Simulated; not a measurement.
## Tc of V (Im-3m) from its phonons

Wanted: λ, ω_log and Tc of V (Im-3m). The cell shown first is a relaxed one, from steps not shown here.

Main program and level: unnamed code; DFT PBE, scalar-relativistic, plane waves, PseudoDojo norm-conserving pseudopotentials, in the first sound run; inputs show where later runs differ.

Experimental background.

“Assembling the puzzle of superconducting elements: A Review” (2005, arxiv:cond-mat/0410302) quotes from earlier work for V (bulk crystal): superconducting transition temperature (bulk, normal pressure) 5.4 K.

In doubt: the program doubts the meshes or the phonons of the coupling sums, which bears on λ, Tc and transport values.

### Step 1. The cell after earlier relaxation steps

It takes space group Im-3m (No. 229, cubic). The conventional cell has a = 2.996 Å, b = 2.996 Å, c = 2.996 Å, α = 90.00°, β = 90.00°, γ = 90.00°. Nearest to V lie 8 V at 2.59 Å.

### Step 2. Coupling and resistivity: PseudoDojo files

The run that gives the couplings also evaluates McMillan's and Allen and Dynes's formulas and, where asked, the Eliashberg equations, over a range of μ*.

File input.yaml:

```yaml
crystal:
  lattice:
    - [-1.4978614616, 1.4978614616, 1.4978614616]
    - [1.4978614616, -1.4978614616, 1.4978614616]
    - [1.4978614616, 1.4978614616, -1.4978614616]
  atoms:
    - { symbol: V, position: [0.0, 0.0, 0.0] }
kpoints:
  mp_grid: { grid: [12, 12, 12] }
hamiltonian:
  xc: pbe
  pseudopotentials: { kind: nc, accuracy: standard }
scf:
  occupations: { method: methfessel_paxton, width: 0.2 }
output:
  eigenvalues: true
phonons:
  method: dfpt
  qmesh: [4, 4, 4]
  temperatures: { t_max: 1000, t_step: 50 }
  qpath:
    path:
      - [[0.0, 0.0, 0.0], [0.5, -0.5, 0.5], [0.0, 0.0, 0.5], [0.0, 0.0, 0.0], [0.25, 0.25, 0.25], [0.5, -0.5, 0.5]]
      - [[0.25, 0.25, 0.25], [0.0, 0.0, 0.5]]
    npoints: 6
  electrical_resistivity:
    mesh: [20, 20, 20]
    temperatures: [20.0, 50.0, 80.0, 100.0, 150.0, 200.0, 273.0, 300.0, 400.0, 500.0, 600.0, 800.0]
  superconductivity: { mesh: [20, 20, 20], eliashberg_equations: false }
```

Run with:

```bash
$ dft run input.yaml --threads 16 --pin off --max-ram 92160MiB --backend cuda --events-out ev --progress --plain --runs-dir out --max-vram 78GiB
```

Numbers of over 12 decimals in the logs are rounded to 6 here.

Log:

```text
Engine: dft, aarch64-unknown-linux-gnu
Pseudopotentials: kind: nc
Pseudopotential: V, nc, valence charge 13, recommended cutoff 1142.878222 eV (normal), V.nc.paw (PseudoDojo's, or run here from an input of PseudoDojo's; its table is named by hamiltonian.pseudopotentials.accuracy)
Functional definition: PBE
  parameter kappa = 0.804
  parameter beta = 0.066725
  exchange = pbe_x(kappa = kappa, mu = beta*pi^2/3)
  correlation = pbe_c(beta = beta)
[...]
Crystal: 1 atoms, lattice volume = 13.442 Å³
Basis set: ecut = 1142.878222 eV, 1205 PW (Γ), exchange–correlation on 60×60×60 points (8 copies of the dense FFT grid, shifted against one another)
Bands: 11, of which v1, the nominal top of the filled ones, is band 7 counted from 1 (6 counted from 0)
Symmetry: 48 space group operations
k-points: 72 of 1728
Non-local potential: V, projectors of the file, l = 0: 2, l = 1: 2, l = 2: 2
Initial density: superposition of atomic densities (chi_scale 0.1, normalization cell)
Initial wavefunctions: pseudopotential atomic-orbital guess
[...]
Functional: x = pbe(κ = 0.804, μ = 0.219515), c = pbe(β = 0.066725)
SCF iter   1: F=—  HF=-2008.700832 eV  |F-HF|=—  |Δ(HF+E_count)|=         —  Δρ=9.14e-2  dr2=9.24e-1  ethr=3.10e-3  ⟨swp⟩=6.3  Hψ=5122  notcnv=0
preconditioner: auto → none  [metal: Δε(μ)=0.031 eV  Ē_g=7.087 eV  σ=0.200 eV  W_gap=0.13  n_scr=0 (ndim 8)  ℏωp=22.6 eV  f_vac=0.000  D(μ)=2.19/eV (n_scr^D=42)]
SCF iter   2: F=—  HF=-2008.465363 eV  |F-HF|=—  |Δ(HF+E_count)|=   2.35e-1  S|Δr|=    0.00e0  Δρ=4.13e-2  dr2=1.15e-1  ethr=3.10e-3  ⟨swp⟩=3.4  Hψ=2391  notcnv=0
[...]
SCF iter   8: F=-2008.431744 eV  HF=-2008.431744 eV  |F-HF|=2.05e-12  |Δ(HF+E_count)|=  9.32e-12  S|Δr|=    0.00e0  Δρ=4.70e-7  dr2=4.50e-12  ethr=1.00e-12  ⟨swp⟩=8.6  Hψ=5464  notcnv=0
SCF 1 converged in 8 iterations: F = -2008.431744 eV  dr2 = 4.50e-12
[...]
NSCF: frozen V_eff on 72 k-points, pencils in batches of 32, up to order 44
[...]
NSCF: frozen V_eff on 72 k-points
[...]
DFPT response loops at q = (0, 0, 0) (fractional): preconditioner auto → Kerker (q_TF=auto, 2.713 Å⁻¹) (partly filled bands, converged f_vac=0.000); β = 1.00, the filter's whole step (`scf.mixing.beta` (0.50) is not read by the response loops under this deck's `scf.mixing.preconditioner`; to damp them name `kerker` or `kerker_dos`, under which they read `scf.mixing.beta`, and type it under 1.00, their step now; both keys bind the ground state too); Anderson in place of MSR1; while a model of the screening serves, it and β = 1 on shorter waves in the place of filter and β
[...]
NSCF: frozen V_eff on 72 k-points
[...]
DFPT response loops at q = (0, 0, 0.25) (fractional): mixed as the last ones told, above
[...]
DFPT response loops at q = (0, 0, -0.5) (fractional): mixed as the last ones told, above
[...]
DFPT response loops at q = (0, 0.25, 0.25) (fractional): mixed as the last ones told, above
[...]
DFPT response loops at q = (0.25, 0.25, 0.25) (fractional): mixed as the last ones told, above
[...]
DFPT response loops at q = (0.25, 0.25, -0.25) (fractional): mixed as the last ones told, above
[...]
DFPT response loops at q = (0.25, -0.5, -0.5) (fractional): mixed as the last ones told, above
[...]
DFPT response loops at q = (-0.5, -0.5, -0.5) (fractional): mixed as the last ones told, above
[...]
SCF iter   1: F=—  HF=-2008.700832 eV  |F-HF|=—  |Δ(HF+E_count)|=         —  Δρ=9.14e-2  dr2=9.24e-1  ethr=3.10e-3  ⟨swp⟩=6.3  Hψ=5122  notcnv=0
SCF iter   2: F=—  HF=-2008.465363 eV  |F-HF|=—  |Δ(HF+E_count)|=   2.35e-1  S|Δr|=    0.00e0  Δρ=4.13e-2  dr2=1.15e-1  ethr=3.10e-3  ⟨swp⟩=3.4  Hψ=2391  notcnv=0
SCF iter   3: F=—  HF=-2008.431476 eV  |F-HF|=—  |Δ(HF+E_count)|=   3.39e-2  S|Δr|=    0.00e0  Δρ=1.34e-2  dr2=3.77e-3  ethr=8.81e-4  ⟨swp⟩=2.6  Hψ=1646  notcnv=0
SCF iter   4: F=—  HF=-2008.431764 eV  |F-HF|=—  |Δ(HF+E_count)|=   2.88e-4  S|Δr|=    0.00e0  Δρ=1.01e-3  dr2=2.58e-5  ethr=2.90e-5  ⟨swp⟩=1.1  Hψ=990  notcnv=0
SCF iter   5: F=—  HF=-2008.431760 eV  |F-HF|=—  |Δ(HF+E_count)|=   4.36e-6  S|Δr|=    0.00e0  Δρ=4.86e-5  dr2=3.88e-8  ethr=1.98e-7  ⟨swp⟩=2.2  Hψ=1262  notcnv=0
SCF iter   6: F=—  HF=-2008.431744 eV  |F-HF|=—  |Δ(HF+E_count)|=   1.60e-5  S|Δr|=    0.00e0  Δρ=1.41e-5  dr2=2.52e-9  ethr=2.99e-10  ⟨swp⟩=2.6  Hψ=1351  notcnv=0
[...]
SCF 2 converged in 8 iterations: F = -2008.431744 eV  dr2 = 4.49e-12
[...]
SCF converged after 8 iterations
[...]
mean free path at 50 K (of a tensor a third of its trace): 57.4 nm by what each carries, 34.5 by the Fermi surface alone
  Hall coefficient in a weak field at 50 K (a third of the trace): 3.420e-11 m³/C (as a tensor it moves by 13.6 % between the two finest meshes); by each state's relaxation time: 3.465e-11 m³/C; by a constant relaxation time: 7.240e-11 m³/C
  mean free path at 80 K (of a tensor a third of its trace): 12.7 nm by what each carries, 9.73 by the Fermi surface alone
  Hall coefficient in a weak field at 80 K (a third of the trace): 5.669e-11 m³/C (as a tensor it moves by 2.2 % between the two finest meshes); by each state's relaxation time: 5.969e-11 m³/C; by a constant relaxation time: 7.244e-11 m³/C
  mean free path at 100 K (of a tensor a third of its trace): 7.52 nm by what each carries, 6.10 by the Fermi surface alone
  Hall coefficient in a weak field at 100 K (a third of the trace): 6.190e-11 m³/C (as a tensor it moves by 0.8 % between the two finest meshes); by each state's relaxation time: 6.398e-11 m³/C; by a constant relaxation time: 7.245e-11 m³/C
  mean free path at 150 K (of a tensor a third of its trace): 3.65 nm by what each carries, 3.13 by the Fermi surface alone
  Hall coefficient in a weak field at 150 K (a third of the trace): 6.668e-11 m³/C (as a tensor it moves by 0.4 % between the two finest meshes); by each state's relaxation time: 6.736e-11 m³/C; by a constant relaxation time: 7.244e-11 m³/C
  mean free path at 200 K (of a tensor a third of its trace): 2.45 nm by what each carries, 2.13 by the Fermi surface alone
  Hall coefficient in a weak field at 200 K (a third of the trace): 6.842e-11 m³/C (as a tensor it moves by 0.9 % between the two finest meshes); by each state's relaxation time: 6.862e-11 m³/C; by a constant relaxation time: 7.245e-11 m³/C
  mean free path at 273 K (of a tensor a third of its trace): 1.70 nm by what each carries, 1.48 by the Fermi surface alone
  Hall coefficient in a weak field at 273 K (a third of the trace): 6.987e-11 m³/C (as a tensor it moves by 1.5 % between the two finest meshes); by each state's relaxation time: 6.981e-11 m³/C; by a constant relaxation time: 7.248e-11 m³/C
  mean free path at 300 K (of a tensor a third of its trace): 1.53 nm by what each carries, 1.34 by the Fermi surface alone
  Hall coefficient in a weak field at 300 K (a third of the trace): 7.030e-11 m³/C (as a tensor it moves by 1.7 % between the two finest meshes); by each state's relaxation time: 7.020e-11 m³/C; by a constant relaxation time: 7.249e-11 m³/C
  mean free path at 400 K (of a tensor a third of its trace): 1.14 nm by what each carries, 0.983 by the Fermi surface alone
  Hall coefficient in a weak field at 400 K (a third of the trace): 7.176e-11 m³/C (as a tensor it moves by 2.2 % between the two finest meshes); by each state's relaxation time: 7.155e-11 m³/C; by a constant relaxation time: 7.260e-11 m³/C
  mean free path at 500 K (of a tensor a third of its trace): 0.913 nm by what each carries, 0.781 by the Fermi surface alone
  Hall coefficient in a weak field at 500 K (a third of the trace): 7.317e-11 m³/C (as a tensor it moves by 2.6 % between the two finest meshes); by each state's relaxation time: 7.291e-11 m³/C; by a constant relaxation time: 7.276e-11 m³/C
  mean free path at 600 K (of a tensor a third of its trace): 0.768 nm by what each carries, 0.649 by the Fermi surface alone
  Hall coefficient in a weak field at 600 K (a third of the trace): 7.466e-11 m³/C (as a tensor it moves by 2.9 % between the two finest meshes); by each state's relaxation time: 7.437e-11 m³/C; by a constant relaxation time: 7.299e-11 m³/C
  mean free path at 800 K (of a tensor a third of its trace): 0.596 nm by what each carries, 0.488 by the Fermi surface alone
  Hall coefficient in a weak field at 800 K (a third of the trace): 7.840e-11 m³/C (as a tensor it moves by 3.0 % between the two finest meshes); by each state's relaxation time: 7.807e-11 m³/C; by a constant relaxation time: 7.368e-11 m³/C
  the resistivity times a path that all electrons share, by the Fermi surface of the deck's mesh alone (a third of the trace): 3.524e-16 Ω·m²
  not converged in the mesh (the resistivity at 20 K by 2.56 %; the resistivity at 80 K by 3.40 %; the resistivity at 100 K by 4.04 %; the resistivity at 150 K by 4.82 %; the resistivity at 200 K by 5.14 %; the resistivity at 273 K by 5.34 %; the resistivity at 300 K by 5.38 %; the resistivity at 400 K by 5.43 %; the resistivity at 500 K by 5.35 %; the resistivity at 600 K by 5.15 %; the resistivity at 800 K by 4.58  [...]
  vibrations of 64 cells: unjudged by the run; compare a larger repeat
  the changes of the potential over all sites missed a rigid shift's by 0.00 % (the site terms' by 0.00 %)
  at the force constants' own smearing the fine mesh and the k-points of their solves give squared frequencies that differ by 16.4 % of the larger at the most, at (0, 0.25, 0.25)
--- Superconductivity: potentials and phonons of a 4×4×4 supercell ---
  pairing by harmonic phonons, in the closed forms alone; spin fluctuations are left out, and so is spin–orbit coupling
           mesh         λ    ħω_log (meV)  μ* declared at (meV)
       20×20×20    1.5694          16.132               19.942
       10×10×10    1.5540          16.012               19.871
          5×5×5    1.3087          19.378               21.487
  λ by the species' shares of the modes' patterns: V 1.5694
  transition temperature on the deck's mesh (K), isotropic and anisotropic, restricted to the Fermi surface (FSR) and over the full bandwidth (FBW), and the last with the density of states resolved in a narrower window:
        μ*   McMillan   Allen–Dynes      iso. FSR      iso. FBW    aniso. FSR    aniso. FBW  narrow window
      0.08     23.495        27.000             -             -             -             -              -
      0.10     22.250        25.263             -             -             -             -              -
      0.12     21.003        23.599             -             -             -             -              -
      0.13     20.379        22.791             -             -             -             -              -
      0.14     19.756        21.997             -             -             -             -              -
      0.16     18.512        20.448             -             -             -             -              -
      0.20     16.042        17.485             -             -             -             -              -
  not judged without the Eliashberg equations: between neighbouring meshes, the two finest first, λ moves by 0.98 % and 15.79 %
  vibrations of 64 cells: unjudged by the run; compare a larger repeat
  the changes of the potential over all sites missed a rigid shift's by 0.00 % (the site terms' by 0.00 %)
  at the force constants' own smearing the fine mesh and the k-points of their solves give squared frequencies that differ by 16.4 % of the larger at the most, at (0, 0.25, 0.25)
```

Wall time 31 s (1 × NVIDIA GB200 with 16 threads of Arm Neoverse V2, shared host); peak memory 2.6 GiB.

This run has no spin polarisation, although V can carry a moment.

Numbers from this step:

| Item | Value |
| --- | --- |
| volume per atom | 13.44 Å³/atom |
| metallic on mesh | yes |
| gap on the k-mesh | 0 eV |
| zero point energy | 0.03125 eV/cell |
| share of imaginary modes in the plain interpolation between solved wavevectors | 0.0078 |
| highest frequency, solved or plainly interpolated | 253 cm⁻¹ |
| resistivity at 300 K | 26.39 μΩ cm |
| coupling constant λ | 1.569 |
| density of states at the Fermi level | 0.8986 states/eV a spin and cell |
| log mean phonon energy ħω_log | 16.13 meV |
| transport coupling constant λ_tr | 1.502, 1.502, 1.502 (xx, yy, zz) |
| Drude plasma energy | 8.021, 8.021, 8.021 eV (xx, yy, zz) |
| resistivity times mean free path | 3.524, 3.524, 3.524 × 10⁻¹⁶ Ω m² (xx, yy, zz) |
| second-moment phonon energy ħω₂ | 19.94 meV |
| coupling λ by branch | 0.745, 0.5, 0.324 (branches by rank of frequency) |

Transition temperatures:

```
  μ*  McMillan Tc (K)  Allen–Dynes Tc (K)
0.08             23.5                  27
 0.1             22.2                25.3
0.12               21                23.6
0.13             20.4                22.8
0.14             19.8                  22
0.16             18.5                20.4
 0.2               16                17.5
```

### Step 3. Electron–phonon run: finite displacements

Finite displacements in a supercell are the other road to force constants and couplings; here with the base functional.

This step: DFT PBE, scalar-relativistic, plane waves, PAW; PAW set soft_1.

Edit input.yaml of step 2 so:

```diff
@@ -2,5 +2,5 @@
   lattice:
-    - [-1.4978614616, 1.4978614616, 1.4978614616]
-    - [1.4978614616, -1.4978614616, 1.4978614616]
-    - [1.4978614616, 1.4978614616, -1.4978614616]
+    - [-1.4980793111, 1.4980793111, 1.4980793111]
+    - [1.4980793111, -1.4980793111, 1.4980793111]
+    - [1.4980793111, 1.4980793111, -1.4980793111]
   atoms:
@@ -11,3 +11,3 @@
   xc: pbe
-  pseudopotentials: { kind: nc, accuracy: standard }
+  pseudopotentials: { kind: paw, paw: { folder: soft_1 } }
 scf:
@@ -17,4 +17,4 @@
 phonons:
-  method: dfpt
-  qmesh: [4, 4, 4]
+  method: fd
+  supercell: [4, 4, 4]
   temperatures: { t_max: 1000, t_step: 50 }
```

Log:

```text
[...]
Crystal: 64 atoms, lattice volume = 860.685 Å³
Basis set: ecut = 420 eV, 16757 PW (Γ), exchange–correlation on 144×144×144 points (8 copies of the dense FFT grid, shifted against one another)
Bands: 704, of which v1, the nominal top of the filled ones, is band 416 counted from 1 (415 counted from 0)
Symmetry: 3072 space group operations
k-points: 4 of 27
[...]
SCF iter   1: F=—  HF=-186394.047818 eV  |F-HF|=—  |Δ(HF+E_count)|=         —  Δρ=1.38e-8  dr2=9.19e-13  ethr=1.00e-12  ⟨swp⟩=3.0  Hψ=6294  notcnv=0  defer=1
[...]
SCF iter   2: F=-186394.047818 eV  HF=-186394.047818 eV  |F-HF|=1.16e-10  |Δ(HF+E_count)|=  5.82e-11  S|Δr|=    0.00e0  Δρ=6.16e-9  dr2=1.28e-13  ethr=1.00e-12  ⟨swp⟩=4.8  Hψ=5452  notcnv=0
SCF 1 converged in 2 iterations: F = -186394.047818 eV  dr2 = 1.28e-13
[...]
Symmetry: 8 space group operations
k-points: 6 of 27 (time reversal used)
[...]
iter 1 solved again at ethr=5.51e-8 eV; its pass at ethr=3.10e-3 eV (dr2=4.59e-4 eV) is discarded
[...]
SCF iter   2: F=—  HF=-186394.040077 eV  |F-HF|=—  |Δ(HF+E_count)|=   5.99e-5  S|Δr|=    0.00e0  Δρ=7.22e-5  dr2=1.58e-4  ethr=5.51e-8  ⟨swp⟩=1.0  Hψ=2735  notcnv=0  defer=7
[...]
SCF iter   8: F=-186394.047800 eV  HF=-186394.047800 eV  |F-HF|=2.91e-11  |Δ(HF+E_count)|=    0.00e0  S|Δr|=    0.00e0  Δρ=9.47e-9  dr2=1.55e-12  ethr=1.00e-12  ⟨swp⟩=3.2  Hψ=9375  notcnv=0
SCF 2 converged in 8 iterations: F = -186394.047800 eV  dr2 = 1.55e-12
[...]
Crystal: 1 atoms, lattice volume = 13.448 Å³
Basis set: ecut = 420 eV, 249 PW (Γ), exchange–correlation on 36×36×36 points (8 copies of the dense FFT grid, shifted against one another)
Bands: 11, of which v1, the nominal top of the filled ones, is band 7 counted from 1 (6 counted from 0)
[...]
SCF iter   1: F=—  HF=-2912.654394 eV  |F-HF|=—  |Δ(HF+E_count)|=         —  Δρ=8.28e-2  dr2=8.68e-1  ethr=3.10e-3  ⟨swp⟩=4.7  Hψ=4038  notcnv=0
[...]
SCF iter   2: F=—  HF=-2912.456694 eV  |F-HF|=—  |Δ(HF+E_count)|=   1.98e-1  S|Δr|=    0.00e0  Δρ=4.98e-2  dr2=2.13e-1  ethr=3.10e-3  ⟨swp⟩=2.2  Hψ=2130  notcnv=0
[...]
SCF iter   5: F=—  HF=-2912.406875 eV  |F-HF|=—  |Δ(HF+E_count)|=   1.22e-4  S|Δr|=    0.00e0  Δρ=1.30e-4  dr2=1.27e-6  ethr=4.02e-6  ⟨swp⟩=2.5  Hψ=1166  notcnv=0
[...]
SCF 3 converged in 7 iterations: F = -2912.406997 eV  dr2 = 3.10e-11
[...]
SCF converged after 2 iterations
[...]
vibrations of 64 cells: unjudged by the run; compare a larger repeat
[...]
--- Superconductivity: potentials and phonons of a 4×4×4 supercell ---
[...]
mesh         λ    ħω_log (meV)  μ* declared at (meV)
       20×20×20    1.6168          15.666               19.678
       10×10×10    1.6052          15.465               19.583
          5×5×5    1.3338          19.134               21.311
  λ by the species' shares of the modes' patterns: V 1.6168
[...]
0.08     23.387        27.099             -             -             -             -              -
      0.10     22.184        25.378             -             -             -             -              -
      0.12     20.978        23.734             -             -             -             -              -
      0.13     20.375        22.936             -             -             -             -              -
      0.14     19.771        22.153             -             -             -             -              -
      0.16     18.566        20.627             -             -             -             -              -
      0.20     16.169        17.711             -             -             -             -              -
[...]
vibrations of 64 cells: unjudged by the run; compare a larger repeat
[...]
```

The job ended after 30 s (1 × NVIDIA GB200 with 16 threads; peak memory 2.6 GiB; 5.3 min of CPU time).

Numbers from this step:

* volume per atom: 13.45 Å³/atom
* zero point energy: 0.03109 eV/cell
* share of imaginary modes in the plain interpolation between solved wavevectors: 0.0099
* highest frequency, solved or plainly interpolated: 252.6 cm⁻¹
* resistivity at 300 K: 27.06 μΩ cm
* coupling constant λ: 1.617
* density of states at the Fermi level: 0.9037 states/eV a spin and cell
* log mean phonon energy ħω_log: 15.67 meV
* transport coupling constant λ_tr: 1.542, 1.542, 1.542 (xx, yy, zz)
* Drude plasma energy: 8.022, 8.022, 8.022 eV (xx, yy, zz)
* resistivity times mean free path: 3.517, 3.517, 3.517 × 10⁻¹⁶ Ω m² (xx, yy, zz)
* second-moment phonon energy ħω₂: 19.68 meV
* coupling λ by branch: 0.778, 0.512, 0.327 (branches by rank of frequency)

Transition temperatures:

| μ* | McMillan Tc (K) | Allen–Dynes Tc (K) |
| --- | --- | --- |
| 0.08 | 23.4 | 27.1 |
| 0.1 | 22.2 | 25.4 |
| 0.12 | 21 | 23.7 |
| 0.13 | 20.4 | 22.9 |
| 0.14 | 19.8 | 22.2 |
| 0.16 | 18.6 | 20.6 |
| 0.2 | 16.2 | 17.7 |

(Continued in part 2 of 2.)

[Logs are printed without paths, hosts, clocks, repeated set-up lines and the standing remarks that a program may print on its own settings, such as how far it seeks lower states.]

[Hosts, paths, dates, database ids (printed as entryN), source tags and the programs' standing remarks are cut or masked in the printed files.]
